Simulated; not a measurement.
# BeSe: accuracy against cost in an optics calculation

Which mesh, basis and number of bands does the spectrum of BeSe need?

Method: DFT, PBE, plane-wave PAW, default files, scalar-relativistic, independent-particle optical response without local fields.

The database entry behind the starting cell differs from later determinations by our own check (about 1.3 % short), so it need not match the best structure at ambient conditions.

### Step 1. Starting point

The structure is cubic, space group F-43m (No. 216). Conventional cell: a = 5.070 Å, b = 5.070 Å, c = 5.070 Å, α = 90.00°, β = 90.00°, γ = 90.00°. Se has 4 Be at 2.20 Å nearest. Nearest to Be lie 4 Se at 2.20 Å. Farther neighbours and most contacts between anions are not listed.

As a file:

```cif
data_structure
_symmetry_space_group_name_H-M 'F-43m'
_symmetry_Int_Tables_number 216
_cell_length_a 5.0700
_cell_length_b 5.0700
_cell_length_c 5.0700
_cell_angle_alpha 90.000
_cell_angle_beta 90.000
_cell_angle_gamma 90.000
_cell_volume 130.32
loop_
_atom_site_label
_atom_site_type_symbol
_atom_site_symmetry_multiplicity
_atom_site_Wyckoff_symbol
_atom_site_fract_x
_atom_site_fract_y
_atom_site_fract_z
_atom_site_occupancy
Se1 Se 4 c 0.25000 0.25000 0.25000 1
Be1 Be 4 a 0.00000 0.00000 0.00000 1
```

### Step 2. Ground state and bands

First the ground state: is it a metal or has it a gap?

Input file input.yaml:

```yaml
crystal:
  lattice:
    - [0.0, 2.535, 2.535]
    - [2.535, 0.0, 2.535]
    - [2.535, 2.535, 0.0]
  atoms:
    - { symbol: Se, position: [0.75, 0.75, 0.75] }
    - { symbol: Be, position: [0.0, 0.0, 0.0] }
kpoints:
  mp_grid: { grid: [8, 8, 8] }
  band_path:
    path:
      - [[0.0, 0.0, 0.0], [0.5, 0.0, 0.5], [0.5, 0.25, 0.75], [0.375, 0.375, 0.75], [0.0, 0.0, 0.0], [0.5, 0.5, 0.5], [0.625, 0.25, 0.625], [0.5, 0.25, 0.75], [0.5, 0.5, 0.5], [0.375, 0.375, 0.75]]
      - [[0.625, 0.25, 0.625], [0.5, 0.0, 0.5]]
    npoints: 5
scf:
  occupations: { method: fermi_dirac, width: 0.05 }
  n_extra_bands: 6
hamiltonian:
  xc: pbe
  pseudopotentials: { kind: paw }
output:
  forces: true
  stress: true
  populations: true
  write_bands: true
```

The run is started by

```bash
> dft run input.yaml --threads 4 --pin off --max-ram 8192MiB --backend cpu --events-out ev --progress --plain --runs-dir out
```

What it wrote:

```text
[...]
Crystal: 2 atoms, lattice volume = 32.581 Å³
Basis set: ecut = 420 eV, 609 PW (Γ), exchange–correlation on 48×48×48 points (8 copies of the dense FFT grid, shifted against one another)
Bands: 15, of which v1, the nominal top of the filled ones, is band 9 counted from 1 (8 counted from 0)
[...]
Space group: F-43m (ITA 216), of the structure as read, at distance tolerance 3.2e-5 Å
k-points: 29 of 512 (time reversal used)
[...]
preconditioner: auto → none  [insulator: Δε(μ)=2.533 eV  Ē_g=14.339 eV  σ=0.050 eV  W_gap=1.00  n_scr=8 (ndim 8)  ℏωp=18.4 eV  f_vac=0.008  D(μ)=0.00/eV (n_scr^D=0)  ε∞_Penn≈2.6]
[...]
SCF 1 converged in 6 iterations: F = -5563.403514 eV  dr2 = 1.76e-8
[...]
SCF converged after 6 iterations
Free energy (F): -5563.403514 eV
[...]
Fermi energy:    8.826974 eV
[...]
```

Elapsed: 1.2 s, on 4 threads of Arm Neoverse V2, shared host; peak memory 0.3 GiB.

There is a gap, 2.54 eV on the path, so no carriers' term is needed. The cell is left with a pressure of 5.4 GPa, as it stands unrelaxed at this level.

### Step 3. Spectrum

The spectrum is a sum over vertical transitions between filled and empty bands at the fixed density, so many empty bands are needed.

input.yaml, the sections that differ from step 2:

```yaml
kpoints:
  mp_grid: { grid: [8, 8, 8] }
scf:
  occupations: { method: fixed }
output:
  optics:
    e_range: [0, 15]
    de: 0.05
    sigma: 0.15
    nscf_kmesh: { grid: [12, 12, 12] }
    bands: { spectra_wanted_up_to: 15 }
# crystal, hamiltonian: as in step 2
```

What it wrote:

```text
[...]
Crystal: 2 atoms, lattice volume = 32.581 Å³
Basis set: ecut = 420 eV, 609 PW (Γ)
Bands: 13, of which v1, the nominal top of the filled ones, is band 9 counted from 1 (8 counted from 0)
[...]
k-points: 29 of 512 (time reversal used)
[...]
SCF 1 converged in 7 iterations: F = -5563.403486 eV  dr2 = 7.51e-12
[...]
SCF converged after 7 iterations
Free energy (F): -5563.403486 eV
[...]
Fermi energy:    7.557423 eV
[...]
(head of the table of spectra)
# eps_inf(xx yy zz) = 6.524412 6.524412 6.524412
# eps_inf_bands = all
# eps_inf_summed_bands(xx yy zz) = 6.493501 6.493501 6.493501
# eps_inf_completed(xx yy zz) = 6.524412 6.524412 6.524412
# k_sum = mesh_cells
# eps2_relative_error = 0.0007
# eps_inf_relative_error = 0.0039
# f_sum_n_eff(xx yy zz) = 8.119548 8.119548 8.119548 of n_electrons = 18.000000
# f_sum_n_eff_momentum_only(xx yy zz) = 8.059679 8.059679 8.059679
# n_bands = 22
# n_bands_set_by = photon_energy
# valid_up_to_ev = 23.133491
# evaluated_top_ev = 76.400000
# all_electron_strengths = true
# band_completion = completed
# lanczos_steps = 5
# wanted_up_to_ev = 15.000000
# change_inside_cells = 0.0000 (estimated)
```

Wall time 4 s (4 threads); peak memory 0.54 GiB.

Table of Im ε, any direction by photon energy; read off at these points:

photon energy (eV), Im ε, any direction and a bar:
```
     4.00        0.0 
     4.50        0.0 
     5.00        3.7 ####
     5.50       12.4 #############
     6.00       19.3 #####################
     6.30       27.8 ##############################
     6.50       21.1 #######################
     7.00       13.0 ##############
     7.50       11.1 ############
     8.00        8.0 #########
     8.50        5.9 ######
     9.00        4.4 #####
     9.50        3.4 ####
    10.00        2.6 ###
    10.50        2.1 ##
    11.00        2.2 ##
    11.50        1.7 ##
    12.00        1.5 ##
    12.50        1.4 ##
    13.00        1.2 #
    13.50        1.0 #
    14.00        0.9 #
    14.50        0.8 #
    15.00        0.6 #
```

The Im ε, any direction has its highest peak at 6.3 eV. 

### Step 4. K-mesh of the sum at mesh points

A plain sum over mesh points converges slowly, because sharp features of the joint density of states are sampled at few places.

input.yaml, as its differences from that of step 3:

```diff
@@ -20,3 +20,4 @@
     sigma: 0.15
-    nscf_kmesh: { grid: [12, 12, 12] }
+    nscf_kmesh: { grid: [5, 5, 5] }
+    kdotp_interpolation: "off"
     bands: { spectra_wanted_up_to: 15 }
```

The other runs of the series differ from it in this setting alone.

| k-mesh of the sum at mesh points | electronic dielectric constant ε∞, mean over x, y and z (by symmetry where fewer were run) | against the last (%) | curve against the last (%) | time | memory (GiB) |
| --- | --- | --- | --- | --- | --- |
| 5×5×5 | 7.165 | +9.83 | 73.2 | 1.3 s | 0.28 |
| 6×6×6 | 6.808 | +4.36 | 51.7 | 1.3 s | 0.28 |
| 8×8×8 | 6.578 | +0.84 | 34.2 | 1.5 s | 0.29 |
| 11×11×11 | 6.528 | +0.07 | 25.4 | 2 s | 0.31 |
| 15×15×15 | 6.524 | +0.00 | 14.7 | 3.1 s | 0.37 |
| 20×20×20 | 6.523 | +0.00 | 0.0 | 5.5 s | 0.48 |

The curve's departure is the area between Im ε of a run and of the last, over the area under the last, as far as both reach. Times are for 4 threads of Arm Neoverse V2, shared host.

The Im ε has structure finer than the step of the table below, so its rows give means over 0.5 eV, whole bins alone (the curve runs from 0 to 15 eV). Peaks (eV: height): 5×5×5 5.45: 22.7, 6.25: 63.5, 7.10: 20.6, 10.20: 9.29; 11×11×11 6.15: 29.4, 7.10: 20.8; 20×20×20 6.30: 27.1, 7.25: 15.6.

The runs together. Im ε against photon energy; means over each step:

| photon energy (eV) | 5×5×5 | 11×11×11 | 20×20×20 |
| --- | --- | --- | --- |
| 4.0 | 0 | 0 | 0 |
| 4.5 | 1.16 | 0.232 | 0.165 |
| 5.0 | 10.3 | 3.84 | 3.65 |
| 5.5 | 17.3 | 11.9 | 12.2 |
| 6.0 | 28.3 | 21.7 | 20.0 |
| 6.5 | 20.8 | 16.7 | 21.8 |
| 7.0 | 10.4 | 17.4 | 12.4 |
| 7.5 | 3.34 | 11.2 | 11.1 |
| 8.0 | 1.38 | 7.06 | 8.42 |
| 8.5 | 3.32 | 4.22 | 5.85 |
| 9.0 | 6.11 | 5.02 | 4.73 |
| 9.5 | 5.34 | 4.99 | 3.08 |
| 10.0 | 7.13 | 2.66 | 2.84 |
| 10.5 | 4.49 | 1.12 | 2.06 |
| 11.0 | 1.70 | 1.86 | 2.06 |
| 11.5 | 1.17 | 2.10 | 1.88 |
| 12.0 | 1.77 | 1.67 | 1.50 |
| 12.5 | 0.398 | 1.33 | 1.26 |
| 13.0 | 0.601 | 1.11 | 1.33 |
| 13.5 | 0.180 | 1.24 | 0.911 |
| 14.0 | 1.42 | 0.715 | 0.906 |
| 14.5 | 0.611 | 0.619 | 0.773 |

From 8×8×8 on, the result stays within 1 % of the last run, at 28 % of its time. The curve still moves by 15 % between the last two runs.

### Step 5. K-mesh with k·p interpolation

Interpolation inside the mesh's cells should converge on much coarser meshes.

input.yaml, as its differences from that of step 4:

```diff
@@ -20,4 +20,3 @@
     sigma: 0.15
-    nscf_kmesh: { grid: [5, 5, 5] }
-    kdotp_interpolation: "off"
+    nscf_kmesh: { grid: [4, 4, 4] }
     bands: { spectra_wanted_up_to: 15 }
```

The other runs of the series differ from it in this setting alone.

| k-mesh with k·p interpolation | electronic dielectric constant ε∞, mean over x, y and z (by symmetry where fewer were run) | against the last (%) | main peak (eV) | curve against the last (%) | time | memory (GiB) |
| --- | --- | --- | --- | --- | --- | --- |
| 4×4×4 | 6.523 | -0.01 | 6.31 | 0.5 | 1.4 s | 0.43 |
| 6×6×6 | 6.523 | -0.01 | 6.31 | 0.1 | 1.9 s | 0.46 |
| 8×8×8 | 6.523 | -0.01 | 6.31 | 0.0 | 2.7 s | 0.47 |
| 12×12×12 | 6.524 | +0.01 | 6.31 | 0.0 | 4 s | 0.54 |
| 16×16×16 | 6.524 | +0.00 | 6.31 | 0.0 | 6.8 s | 0.63 |

Times are for 4 threads of Arm Neoverse V2, shared host.

The runs together. Table of Im ε by photon energy; read off at these points:

| photon energy (eV) | 4×4×4 | 8×8×8 | 16×16×16 |
| --- | --- | --- | --- |
| 4.00 | 0 | 0 | 0 |
| 4.50 | 0.0173 | 0.0182 | 0.0184 |
| 5.00 | 3.67 | 3.65 | 3.65 |
| 5.50 | 12.4 | 12.4 | 12.4 |
| 6.00 | 19.3 | 19.3 | 19.3 |
| 6.30 | 27.8 | 27.8 | 27.8 |
| 6.50 | 21.0 | 21.0 | 21.1 |
| 7.00 | 13.0 | 13.0 | 13.0 |
| 7.50 | 11.1 | 11.1 | 11.1 |
| 8.00 | 8.07 | 8.01 | 8.00 |
| 8.50 | 5.91 | 5.94 | 5.95 |
| 9.00 | 4.38 | 4.41 | 4.41 |
| 9.50 | 3.40 | 3.38 | 3.38 |
| 10.00 | 2.60 | 2.60 | 2.60 |
| 10.50 | 2.07 | 2.05 | 2.05 |
| 11.00 | 2.16 | 2.16 | 2.16 |
| 11.50 | 1.72 | 1.73 | 1.73 |
| 12.00 | 1.49 | 1.47 | 1.47 |
| 12.50 | 1.39 | 1.41 | 1.41 |
| 13.00 | 1.19 | 1.19 | 1.19 |
| 13.50 | 0.985 | 0.985 | 0.984 |
| 14.00 | 0.871 | 0.869 | 0.868 |
| 14.50 | 0.759 | 0.766 | 0.767 |
| 15.00 | 0.642 | 0.637 | 0.638 |

Even the cheapest run, 4×4×4, lies within 1 % of the last. The whole curve is within 5 % from 4×4×4 on.

### Step 6. Number of bands

Each empty band adds transitions at higher energy and a little to the static response.

input.yaml, as its differences from that of step 5:

```diff
@@ -20,3 +20,3 @@
     sigma: 0.15
-    nscf_kmesh: { grid: [4, 4, 4] }
-    bands: { spectra_wanted_up_to: 15 }
+    nscf_kmesh: { grid: [12, 12, 12] }
+    bands: { spectra_wanted_up_to: 6 }
```

The other runs of the series differ from it in this setting alone.

| number of bands | ε∞ from the summed bands alone | against the last (%) | main peak (eV) | time | memory (GiB) |
| --- | --- | --- | --- | --- | --- |
| 15 bands | 6.427 | -1.26 | 6.31 | 3.2 s | 0.48 |
| 18 bands | 6.477 | -0.50 | 6.31 | 3.5 s | 0.52 |
| 22 bands | 6.494 | -0.24 | 6.31 | 4 s | 0.54 |
| 32 bands | 6.503 | -0.09 | 6.31 | 5.1 s | 0.6 |
| 50 bands | 6.509 | +0.00 | 6.31 | 9.6 s | 0.69 |

Times are for 4 threads of Arm Neoverse V2, shared host.

The runs together. The Im ε, 15 bands = 22 bands = 50 bands by photon energy; read off at these points:

photon energy (eV), Im ε, 15 bands = 22 bands = 50 bands and a bar:
```
     4.40        0.0 
     4.60        0.1 
     4.80        1.4 ##
     5.00        3.7 ####
     5.20        6.1 #######
     5.40        9.8 ###########
     5.60       14.6 ################
     5.80       16.7 ##################
     6.00       19.3 #####################
     6.20       25.3 ###########################
     6.30       27.8 ##############################
     6.40       26.1 ############################
     6.60       16.8 ##################
     6.80       12.8 ##############
     7.00       12.9 ##############
     7.20       13.7 ###############
     7.40       11.7 #############
     7.60       10.7 ###########
     7.80        9.4 ##########
     8.00        8.0 #########
     8.20        7.1 ########
     8.40        6.3 #######
```

From 18 bands on, the result stays within 1 % of the last run, at 37 % of its time. With the program's estimate for the higher bands added, the runs give 6.524 to 6.525, so the estimate removes most of this error.

### Step 7. Basis size

The basis has to describe filled and empty states alike.

input.yaml, as its differences from that of step 6:

```diff
@@ -15,2 +15,4 @@
   pseudopotentials: { kind: paw }
+basis:
+  ecutwfc: 230.0
 output:
@@ -21,2 +23,2 @@
     nscf_kmesh: { grid: [12, 12, 12] }
-    bands: { spectra_wanted_up_to: 6 }
+    bands: { spectra_wanted_up_to: 15 }
```

The other runs of the series differ from it in this setting alone.

| basis size | electronic dielectric constant ε∞, mean over x, y and z (by symmetry where fewer were run) | against the last (%) | main peak (eV) | curve against the last (%) | time | memory (GiB) |
| --- | --- | --- | --- | --- | --- | --- |
| 230 eV | 6.509 | -0.25 | 6.38 | 6.5 | 2.8 s | 0.51 |
| 290 eV | 6.514 | -0.17 | 6.33 | 1.7 | 3.2 s | 0.53 |
| 360 eV | 6.523 | -0.03 | 6.31 | 0.1 | 3.6 s | 0.54 |
| 420 eV | 6.524 | -0.01 | 6.31 | 0.0 | 4 s | 0.54 |
| 520 eV | 6.525 | -0.01 | 6.31 | 0.0 | 4.9 s | 0.56 |
| 670 eV | 6.525 | +0.00 | 6.31 | 0.0 | 6.4 s | 0.59 |

Times are for 4 threads of Arm Neoverse V2, shared host.

Even the cheapest run, 230 eV, lies within 1 % of the last. The whole curve is within 5 % from 290 eV on.

### Step 8. K-mesh of the static perturbation run

This series holds local fields and the functional's kernel, unlike the sums above. Perturbation theory needs no empty bands, but the field response converges with the mesh more slowly than the energy.

input.yaml, the sections that differ from step 7:

```yaml
kpoints:
  mp_grid: { grid: [4, 4, 4] }
dielectric:
  field_mesh: kpoints
# crystal, scf, hamiltonian: as in step 7
# basis: removed
# output: removed
```

The other runs of the series differ from it in this setting alone.

| k-mesh of the static perturbation run | electronic dielectric constant ε∞, mean over x, y and z (by symmetry where fewer were run) | against the last (%) | time | memory (GiB) |
| --- | --- | --- | --- | --- |
| 4×4×4 | 5.584 | -8.08 | 0.85 s | 0.3 |
| 6×6×6 | 5.954 | -1.99 | 1.4 s | 0.34 |
| 8×8×8 | 6.051 | -0.39 | 2.6 s | 0.39 |
| 10×10×10 | 6.075 | +0.00 | 4.7 s | 0.48 |

Times are for 4 threads of Arm Neoverse V2, shared host.

From 8×8×8 on, the result stays within 1 % of the last run, at 56 % of its time.

### Step 9. What came out

| Item | Value |
| --- | --- |
| k-mesh of the sum at mesh points | 8×8×8 (6.578, 1.5 s) |
| k-mesh with k·p interpolation | 4×4×4 (6.523, 1.4 s) |
| number of bands | 18 bands (6.477, 3.5 s) |
| basis size | 230 eV (6.509, 2.8 s) |
| k-mesh of the static perturbation run | 8×8×8 (6.051, 2.6 s) |

**Reading.** Settings that hold the static response within 1 %: k-mesh of the sum at mesh points: 8×8×8; k-mesh of the static perturbation run: 8×8×8; number of bands (summed bands alone): 18 bands; basis size: 230 eV; k-mesh with k·p interpolation: 4×4×4. The static response is most sensitive to the k-mesh of the sum at mesh points, where the cheapest run is off by 9.8 %. For the whole curve within 5 %: k-mesh with k·p interpolation: 4×4×4; basis size: 290 eV. Converging each setting alone doesn't prove that they hold together. Convergence concerns the numerics only. In the base spectrum excitons and phonon-assisted transitions are missing, and so are local fields; PBE gaps are as a rule too small, which pulls the onset down and ε∞ up. In the base run ε includes the program's bounded estimate of what the bands above those summed add.

[Logs are printed without paths, hosts, clocks, repeated set-up lines and the standing remarks that a program may print on its own settings, such as how far it seeks lower states.]

[Hosts, paths, dates, database ids (printed as entryN), source tags and the programs' standing remarks are cut or masked in the printed files.]
